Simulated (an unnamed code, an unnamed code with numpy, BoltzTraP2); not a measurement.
## MnBr2: deformation potentials from strained cells

Wanted: volume and shear deformation potentials of MnBr2, with elastic constants from the same runs.

Main program and level: unnamed code; DFT PBEsol, scalar-relativistic, plane waves, PAW.

This is a report of a sequence of runs, with most program output left out.

The database entry behind the starting cell has ideal inner coordinates that were not refined, so it need not match the best structure at ambient conditions.

**1. The starting structure**

It takes space group P-3m1 (No. 164, trigonal). The conventional cell has a = 3.820 Å, b = 3.820 Å, c = 6.190 Å, α = 90.00°, β = 90.00°, γ = 120.00°. Nearest to Mn lie 6 Br at 2.69 Å. Nearest to Br lie 3 Mn at 2.69 Å. Farther neighbours and most contacts between anions are not listed.

Coordinates:

```cif
data_structure
_symmetry_space_group_name_H-M 'P 1'
_symmetry_Int_Tables_number 1
_cell_length_a 3.8200
_cell_length_b 3.8200
_cell_length_c 6.1900
_cell_angle_alpha 90.000
_cell_angle_beta 90.000
_cell_angle_gamma 120.000
_cell_volume 78.23
loop_
_atom_site_label
_atom_site_type_symbol
_atom_site_fract_x
_atom_site_fract_y
_atom_site_fract_z
_atom_site_occupancy
Mn1 Mn 0.00000 0.00000 0.00000 1
Br2 Br 0.33333 0.66667 0.25000 1
Br3 Br 0.66667 0.33333 0.75000 1
```

**2. Run at the given cell**

The cell keeps its given size, so that the results do not carry the functional's error in volume. The ions relax in it.

Contents of input.yaml:

```yaml
crystal:
  lattice:
    - [3.82, 0.0, 0.0]
    - [-1.91, 3.308217, 0.0]
    - [0.0, 0.0, 6.19]
  atoms:
    - { symbol: Mn, position: [0.0, 0.0, 0.0], spin: 4.86 }
    - { symbol: Br, position: [0.333333, 0.666667, 0.25], spin: 0.12 }
    - { symbol: Br, position: [0.666667, 0.333333, 0.75], spin: 0.12 }
kpoints:
  mp_grid: { grid: [9, 9, 6] }
hamiltonian:
  xc: pbesol
scf:
  occupations: { method: gaussian, width: 0.02 }
output:
  forces: true
  stress: true
  eigenvalues: true
  populations: true
  write_density: true
  write_potential: true
  elf: true
  volumetric_format: npy
magnetization:
  spin_polarized: true
relax:
  adjacent_minimum: "off"
  f_tol: 0.001
  max_steps: 60
```

On the command line:

```
$ dft run input.yaml --threads 2 --pin off --max-ram 5120MiB --backend cpu --events-out ev --progress --plain --runs-dir out
```

Wall time 8.4 s (2 threads of AMD EPYC 9R45, shared host); peak memory 0.55 GiB; 16 s of CPU time.

Step by step:

```tsv
step	energy less that of the first step (eV)	largest force component (eV/Å)
1	0.0000	0.3994
2	0.0068	0.4730
3	-0.0259	0.0087
4	-0.0259	0.0000
```

Relaxation step 2 was tried and not accepted.

The run keeps the 12 symmetry operations that it works with, so distortions that break them were not tested.

The atoms that moved most (Å):

```tsv
atom	dx	dy	dz	length
Br2	0.000	0.000	-0.064	0.064
Br3	0.000	0.000	0.064	0.064
```

Final coordinates:

```xyz
3
Lattice="3.8200 0.0000 0.0000 -1.9100 3.3082 0.0000 0.0000 0.0000 6.1900" Properties=species:S:1:pos:R:3 pbc="T T T"
Mn    0.0000    0.0000    0.0000
Br    0.0000    2.2055    1.4834
Br    1.9100    1.1027    4.7066
```

Numbers from this step:

* free energy: -9343.7768 eV
* magnetization: 5.000 μB
* absolute magnetization: 5.000 μB
* site moments: 4.382, 0.1139, 0.1139 μB
* pressure: 0.09268 GPa
* energy per atom: -3114.5923 eV
* volume per atom: 26.08 Å³
* gap by spin: 2.701, 2.602 eV
* VBM k: 0, 0, -0.5
* CBM k: 0, 0.4444, 0
* gap on the ground-state mesh: 1.289 eV
* direct gap on the ground-state mesh: 1.379 eV

From the first step to the last the energy fell by 0.026 eV, and the largest move was 0.06 Å (Br2 and 1 other atom alike).

**3. Curvature at the band edges**

Central differences along 13 directions give the curvature at each extremum. Two step lengths are used, which the caption names.

Contents of input.yaml:

```yaml
crystal:
  lattice:
    - [3.8199999755, 0.0, 0.0]
    - [-1.9099999877, 3.3082170212, 0.0]
    - [0.0, 0.0, 6.19]
  atoms:
    - { symbol: Mn, position: [0.0, 0.0, 0.0], spin: 4.82 }
    - { symbol: Br, position: [0.3333333333, 0.6666666667, 0.2396372578], spin: 0.13 }
    - { symbol: Br, position: [0.6666666667, 0.3333333333, 0.7603627422], spin: 0.13 }
kpoints:
  mp_grid: { grid: [9, 9, 6] }
hamiltonian:
  xc: pbesol
scf:
  occupations: { method: gaussian, width: 0.01 }
  n_extra_bands: 9
output:
  eigenvalues: true
  populations: true
  eigenstates:
    kpoints:
      - [0.0, -0.5, 0.0]
      - [0.004863775, -0.502431888, 0.0]
      - [0.0, -0.495787847, 0.0]
      - [0.0, -0.5, 0.007881353]
      - [0.003439208, -0.498741162, 0.0]
      - [0.003439208, -0.504698046, 0.0]
      - [0.003439208, -0.501719604, 0.005572958]
      - [0.003439208, -0.501719604, -0.005572958]
      [... 204 more points cut here ...]
magnetization:
  spin_polarized: true
checkpoint:
  read: start.run
  write: ck
  compress: false
  write_wavefunctions: false
  write_every: 100000
```

It took 4.7 s on 2 threads; peak memory 0.61 GiB; 9.2 s of CPU time.

This step gave:

| Item | Value |
| --- | --- |
| free energy | -9343.7769 eV |
| gap | 1.277 eV |
| least direct gap at the extrema | 1.362 eV |

Principal masses from central differences at 0.008 and 0.03 1/Å; none where several bands meet, where no mass tensor could be fitted or where the gap at the point is too small for a parabola. Band extrema:

```tsv
band	point	k1	k2	k3	valleys in the zone	degeneracy	E - E_VBM (eV)	direct gap there (eV)	m1 (m_e)	m2 (m_e)	m3 (m_e)	DOS mass of one valley (m_e)	conductivity mass (m_e)	non-parabolicity (1/eV)
conduction	M	0	-0.5	0	3	1	1.277	1.362	0.569	3.53	23	3.59	1.44	-
conduction	A	0	0	-0.5	1	2	1.618	1.618	-	-	-	-	-	-
valence	A	0	0	-0.5	1	2	0	1.618	-	-	-	-	-	-
valence	M	0	-0.5	0	3	1	-0.0849	1.362	0.435	1.91	9.85	2.02	1.03	-
```

The refined gap is 1.277 eV, 12 meV under the value on the ground-state mesh, which misses an extremum.

**4. Strained cell: uniform, +0.5 %**

Uniform scaling of the cell gives the volume potentials and the stiffness against it.

The cell differs from the one that the last finished run ended in (a 3.820 → 3.839 Å, b 3.820 → 3.839 Å, c 6.190 → 6.221 Å).

Contents of input.yaml:

```yaml
crystal:
  lattice:
    - [3.8390999754, 0.0, 0.0]
    - [-1.9195499877, 3.3247581063, 0.0]
    - [0.0, 0.0, 6.22095]
  atoms:
    - { symbol: Mn, position: [0.0, 0.0, 0.0], spin: 4.82 }
    - { symbol: Br, position: [0.3333333333, 0.6666666667, 0.2396372578], spin: 0.13 }
    - { symbol: Br, position: [0.6666666667, 0.3333333333, 0.7603627422], spin: 0.13 }
kpoints:
  mp_grid: { grid: [6, 6, 4] }
hamiltonian:
  xc: pbesol
scf:
  occupations: { method: gaussian, width: 0.01 }
  n_extra_bands: 7
output:
  forces: true
  stress: true
  eigenvalues: true
  populations: true
  eigenstates:
    kpoints:
      - [0.5, 0.5, 0.0]
      - [0.0, 0.5, 0.0]
      - [0.5, 0.0, 0.0]
      - [0.0, 0.0, 0.5]
      - [0.0, 0.0, 0.5]
  write_potential: true
  volumetric_format: npy
magnetization:
  spin_polarized: true
relax:
  adjacent_minimum: "off"
  f_tol: 0.002
  max_steps: 30
```

Elapsed: 3 s, on 2 threads; peak memory 0.46 GiB; 5.7 s of CPU time.

Step by step:

```tsv
step	energy less that of the first step (eV)	largest force component (eV/Å)
1	0.0000	0.0900
2	0.0003	0.0995
3	-0.0013	0.0019
```

Relaxation step 2 was tried and not accepted.

The run keeps the 12 symmetry operations that it works with, so distortions that break them were not tested.

The atoms that moved most (Å):

```tsv
atom	dx	dy	dz	length
Br3	0.000	0.000	0.015	0.015
Br2	0.000	0.000	-0.015	0.015
```

Final coordinates:

```
Mn Br
1.0
     3.83910    0.00000    0.00000
    -1.91955    3.32476    0.00000
     0.00000    0.00000    6.22095
Mn Br
1 2
Cartesian
  0.0000 0.0000 0.0000
  0.0000 2.2165 1.4761
  1.9195 1.1083 4.7449
```

From the run's Fermi level; bands 1 to 29 are filled; both spin channels merged, filled and empty levels each in order. Levels at the listed points:

```tsv
k1	k2	k3	band 27 (eV)	band 28 (eV)	band 29 (eV)	band 30 (eV)	band 31 (eV)	band 32 (eV)
0.5	0.5	0	-2.654	-1.039	-0.743	0.6594	1.467	1.498
0	0.5	0	-2.654	-1.039	-0.743	0.6594	1.467	1.498
0.5	0	0	-2.654	-1.039	-0.743	0.6594	1.467	1.498
0	0	0.5	-2.258	-0.6594	-0.6594	0.9802	0.9802	1.181
0	0	0.5	-2.258	-0.6594	-0.6594	0.9802	0.9802	1.181
```

The pressure is -0.20 GPa.

From the first step to the last the energy fell by 0.001 eV, and the largest move was 0.015 Å (Br3 and 1 other atom alike).

**5. Strained cell: uniform, -0.5 %**

The opposite sign, so that central differences cancel the even orders.

The cell differs from the one that the last finished run ended in (a 3.839 → 3.801 Å, b 3.839 → 3.801 Å, c 6.221 → 6.159 Å).

input.yaml: that of step 4 with these lines changed.

```diff
@@ -2,5 +2,5 @@
   lattice:
-    - [3.8390999754, 0.0, 0.0]
-    - [-1.9195499877, 3.3247581063, 0.0]
-    - [0.0, 0.0, 6.22095]
+    - [3.8008999756, 0.0, 0.0]
+    - [-1.9004499878, 3.2916759361, 0.0]
+    - [0.0, 0.0, 6.15905]
   atoms:
```

The job ended after 3.4 s (2 threads; peak memory 0.46 GiB; 6.5 s of CPU time).

Relaxation path:

```tsv
step	energy less that of the first step (eV)	largest force component (eV/Å)
1	0.0000	0.0947
2	-0.0001	0.0887
3	-0.0013	0.0018
4	-0.0013	0.0018
```

Forces are held to the 12 operations that the run works with; a distortion that breaks them can't arise in this run.

The atoms that moved most (Å):

```tsv
atom	dx	dy	dz	length
Br2	0.000	0.000	0.014	0.014
Br3	0.000	0.000	-0.014	0.014
```

Final coordinates:

```cif
data_structure
_symmetry_space_group_name_H-M 'P 1'
_symmetry_Int_Tables_number 1
_cell_length_a 3.8009
_cell_length_b 3.8009
_cell_length_c 6.1590
_cell_angle_alpha 90.000
_cell_angle_beta 90.000
_cell_angle_gamma 120.000
_cell_volume 77.06
loop_
_atom_site_label
_atom_site_type_symbol
_atom_site_fract_x
_atom_site_fract_y
_atom_site_fract_z
_atom_site_occupancy
Mn1 Mn 0.00000 0.00000 0.00000 1
Br2 Br 0.33333 0.66667 0.24190 1
Br3 Br 0.66667 0.33333 0.75810 1
```

From the run's Fermi level; bands 1 to 29 are filled; both spin channels merged, filled and empty levels each in order. Levels at the listed points:

```tsv
k1	k2	k3	band 27 (eV)	band 28 (eV)	band 29 (eV)	band 30 (eV)	band 31 (eV)	band 32 (eV)
0.5	0.5	0	-2.615	-1.016	-0.7024	0.6163	1.489	1.537
0	0.5	0	-2.615	-1.016	-0.7024	0.6163	1.489	1.537
0.5	0	0	-2.615	-1.016	-0.7024	0.6163	1.489	1.537
0	0	0.5	-2.24	-0.6163	-0.6163	0.9767	0.9767	1.169
0	0	0.5	-2.24	-0.6163	-0.6163	0.9767	0.9767	1.169
```

The pressure is 0.45 GPa.

**6. Strained cell: along x, +0.5 %**

A stretch along x gives the potentials and stresses for that axis.

The cell differs from the one that the last finished run ended in (a 3.801 → 3.839 Å, b 3.801 → 3.825 Å, c 6.159 → 6.190 Å).

input.yaml: that of step 5 with these lines changed.

```diff
@@ -2,5 +2,5 @@
   lattice:
-    - [3.8008999756, 0.0, 0.0]
-    - [-1.9004499878, 3.2916759361, 0.0]
-    - [0.0, 0.0, 6.15905]
+    - [3.8390999754, 0.0, 0.0]
+    - [-1.9195499877, 3.3082170212, 0.0]
+    - [0.0, 0.0, 6.19]
   atoms:
```

Wall time 6.1 s (2 threads); peak memory 0.51 GiB.

Hardly anything moved in the relaxation; the energy changed by under 0.2 meV an atom.

From the run's Fermi level; bands 1 to 29 are filled; both spin channels merged, filled and empty levels each in order. Levels at the listed points:

```tsv
k1	k2	k3	band 27 (eV)	band 28 (eV)	band 29 (eV)	band 30 (eV)	band 31 (eV)	band 32 (eV)
0.5	0.5	0	-2.649	-1.042	-0.7294	0.6443	1.467	1.504
0	0.5	0	-2.643	-1.031	-0.7422	0.6459	1.471	1.506
0.5	0	0	-2.649	-1.042	-0.7294	0.6443	1.467	1.504
0	0	0.5	-2.25	-0.657	-0.6443	0.9696	0.9822	1.175
0	0	0.5	-2.25	-0.657	-0.6443	0.9696	0.9822	1.175
```

**7. Strained cell: along x, -0.5 %**

The cell differs from the one that the last finished run ended in (a 3.839 → 3.801 Å, b 3.825 → 3.815 Å, γ 120.1 → 119.9°).

input.yaml: that of step 6 with these lines changed.

```diff
@@ -2,4 +2,4 @@
   lattice:
-    - [3.8390999754, 0.0, 0.0]
-    - [-1.9195499877, 3.3082170212, 0.0]
+    - [3.8008999756, 0.0, 0.0]
+    - [-1.9004499878, 3.3082170212, 0.0]
     - [0.0, 0.0, 6.19]
```

Elapsed: 6.1 s, on 2 threads; peak memory 0.52 GiB; 12 s of CPU time.

No atom moved by 0.005 Å in the relaxation.

From the run's Fermi level; bands 1 to 29 are filled; both spin channels merged, filled and empty levels each in order. Levels at the listed points:

```tsv
k1	k2	k3	band 27 (eV)	band 28 (eV)	band 29 (eV)	band 30 (eV)	band 31 (eV)	band 32 (eV)
0.5	0.5	0	-2.625	-1.019	-0.7224	0.6268	1.481	1.528
0	0.5	0	-2.63	-1.03	-0.7098	0.6251	1.48	1.524
0.5	0	0	-2.625	-1.019	-0.7224	0.6268	1.481	1.528
0	0	0.5	-2.234	-0.6383	-0.6251	0.9698	0.983	1.17
0	0	0.5	-2.234	-0.6383	-0.6251	0.9698	0.983	1.17
```

**8. Strained cell: along z, +0.5 %**

A stretch along z gives the potentials and stresses for that axis.

The cell differs from the one that the last finished run ended in (a 3.801 → 3.820 Å, c 6.190 → 6.221 Å; other edges change by under 0.2 %).

input.yaml: that of step 7 with these lines changed.

```diff
@@ -2,5 +2,5 @@
   lattice:
-    - [3.8008999756, 0.0, 0.0]
-    - [-1.9004499878, 3.3082170212, 0.0]
-    - [0.0, 0.0, 6.19]
+    - [3.8199999755, 0.0, 0.0]
+    - [-1.9099999877, 3.3082170212, 0.0]
+    - [0.0, 0.0, 6.22095]
   atoms:
```

Wall time 3.5 s (2 threads); peak memory 0.46 GiB; 6.6 s of CPU time.

From the run's Fermi level; bands 1 to 29 are filled; both spin channels merged, filled and empty levels each in order. Levels at the listed points:

```tsv
k1	k2	k3	band 27 (eV)	band 28 (eV)	band 29 (eV)	band 30 (eV)	band 31 (eV)	band 32 (eV)
0.5	0.5	0	-2.633	-1.023	-0.7282	0.6411	1.48	1.52
0	0.5	0	-2.633	-1.023	-0.7282	0.6411	1.48	1.52
0.5	0	0	-2.633	-1.023	-0.7282	0.6411	1.48	1.52
0	0	0.5	-2.242	-0.641	-0.641	0.9809	0.9809	1.177
0	0	0.5	-2.242	-0.641	-0.641	0.9809	0.9809	1.177
```

**9. Strained cell: along z, -0.5 %**

The cell differs from the one that the last finished run ended in (c 6.221 → 6.159 Å).

input.yaml: that of step 8 with these lines changed.

```diff
@@ -4,3 +4,3 @@
     - [-1.9099999877, 3.3082170212, 0.0]
-    - [0.0, 0.0, 6.22095]
+    - [0.0, 0.0, 6.15905]
   atoms:
```

It took 3.5 s on 2 threads; peak memory 0.46 GiB.

From the run's Fermi level; bands 1 to 29 are filled; both spin channels merged, filled and empty levels each in order. Levels at the listed points:

```tsv
k1	k2	k3	band 27 (eV)	band 28 (eV)	band 29 (eV)	band 30 (eV)	band 31 (eV)	band 32 (eV)
0.5	0.5	0	-2.635	-1.032	-0.7182	0.6356	1.477	1.516
0	0.5	0	-2.635	-1.032	-0.7182	0.6356	1.477	1.516
0.5	0	0	-2.635	-1.032	-0.7182	0.6356	1.477	1.516
0	0	0.5	-2.256	-0.6355	-0.6355	0.9768	0.9768	1.174
0	0	0.5	-2.256	-0.6355	-0.6355	0.9768	0.9768	1.174
```

**10. Deformation potentials**

Levels of different cells share no zero. Differences between bands need none; single edges are taken against the potential at the nuclei.

This step: DFT PBEsol, scalar-relativistic, plane waves, PAW (unnamed code with numpy post-processing).

Numbers from this step:

```
modulus for uniform scaling (Voigt)     : 21.6 GPa
conduction volume potential             : 0.946 eV, from the electrostatic potential at the nuclei
valence volume potential                : -1.927 eV, from the electrostatic potential at the nuclei
longitudinal constants                  : 55.6, 55.6, 18.1 GPa, along x, y and z of the run's Cartesian frame, ions relaxed
effective acoustic potentials           : 0.96, 2.05 eV, electrons and holes, as the scattering model takes them: the volume part, with a shear part where a uniaxial potential or b and d were obtained; below cubic symmetry the r.m.s. over the strain directions that were run, each counted once
bulk modulus                            : 15.2 GPa
volume deformation potential of the gap : 2.874 eV, dE_gap/dlnV
pressure coefficient of the gap         : -121 meV/GPa
```

Central differences at +-0.005; hydro per unit volume strain; mean over a degenerate set; potential at the nuclei: smooth potential under a Gaussian of 0.2 Å, mean over atoms; neither reference gives absolute potentials. Deformation, by row:

```tsv
strain	band	point	kx (Å⁻¹)	ky (Å⁻¹)	kz (Å⁻¹)	dE/d(strain), from the electrostatic potential at the nuclei (eV)	the same from the deepest semicore band (eV)	lowest branch less the mean (eV)	highest branch less the mean (eV)
hydro	conduction	M	-0.822	0.475	0	0.946	-	-	-
hydro	conduction	A	0	0	-0.508	-0.374	-	0	0
hydro	valence	A	0	0	-0.508	-1.927	-	0	0
xx	conduction	M	-0.822	0.475	0	1.23	-	-	-
xx	conduction	M	0	-0.95	0	1.56	-	-	-
xx	conduction	A	0	0	-0.508	-0.569	-	-1.291	1.291
xx	valence	A	0	0	-0.508	-2.417	-	-1.3	1.3
zz	conduction	M	-0.822	0.475	0	0.163	-	-	-
zz	conduction	A	0	0	-0.508	0.017	-	0	0
zz	valence	A	0	0	-0.508	-0.935	-	0	0
```

One per cent more volume, by uniform scaling, moves the gap of 1.28 eV by +29 meV.

**11. Results**

| Item | Value |
| --- | --- |
| modulus for uniform scaling (Voigt) | 21.6 GPa |
| conduction volume potential | 0.946 eV, from the electrostatic potential at the nuclei |
| valence volume potential | -1.927 eV, from the electrostatic potential at the nuclei |
| longitudinal constants | 55.6, 55.6, 18.1 GPa, along x, y and z of the run's Cartesian frame, ions relaxed |
| effective acoustic potentials | 0.96, 2.05 eV, electrons and holes, as the scattering model takes them: the volume part, with a shear part where a uniaxial potential or b and d were obtained; below cubic symmetry the r.m.s. over the strain directions that were run, each counted once |
| bulk modulus | 15.2 GPa |
| volume deformation potential of the gap | 2.874 eV, dE_gap/dlnV |
| pressure coefficient of the gap | -121 meV/GPa |

In words: The gap changes by 2.87 eV per unit of uniform volume strain, and by -121 meV per GPa of hydrostatic pressure. Uniform shrinking of the cell narrows the gap. Pressure strains the axes unevenly, the soft one most, so the pressure coefficient follows from the strain along each axis and is not the volume potential over the bulk modulus. Differences between bands need no reference. Shifts of a single edge depend on the reference, and the one used here is not absolute. Spin–orbit coupling is left out, which can shift and split bands of the heavier elements. The cell carries a net moment that comes from the starting order; the ground state may order otherwise, with other bands. If the crystal is layered, the relaxed spacing and all that follows from it lack the dispersion forces that bind the layers. Below cubic symmetry pressure strains the axes unequally, so the pressure coefficient is built from the potentials along the axes and differs from −a/B. With a net moment the two band edges can belong to opposite spins, so this gap need not be an optical one.

[Launcher and loader lines and one remark on files are left out of these logs.]

[Logs are printed without paths, hosts, clocks, repeated set-up lines and the standing remarks that a program may print on its own settings, such as how far it seeks lower states.]

[Hosts, paths, dates, database ids (printed as entryN), source tags and the programs' standing remarks are cut or masked in the printed files.]
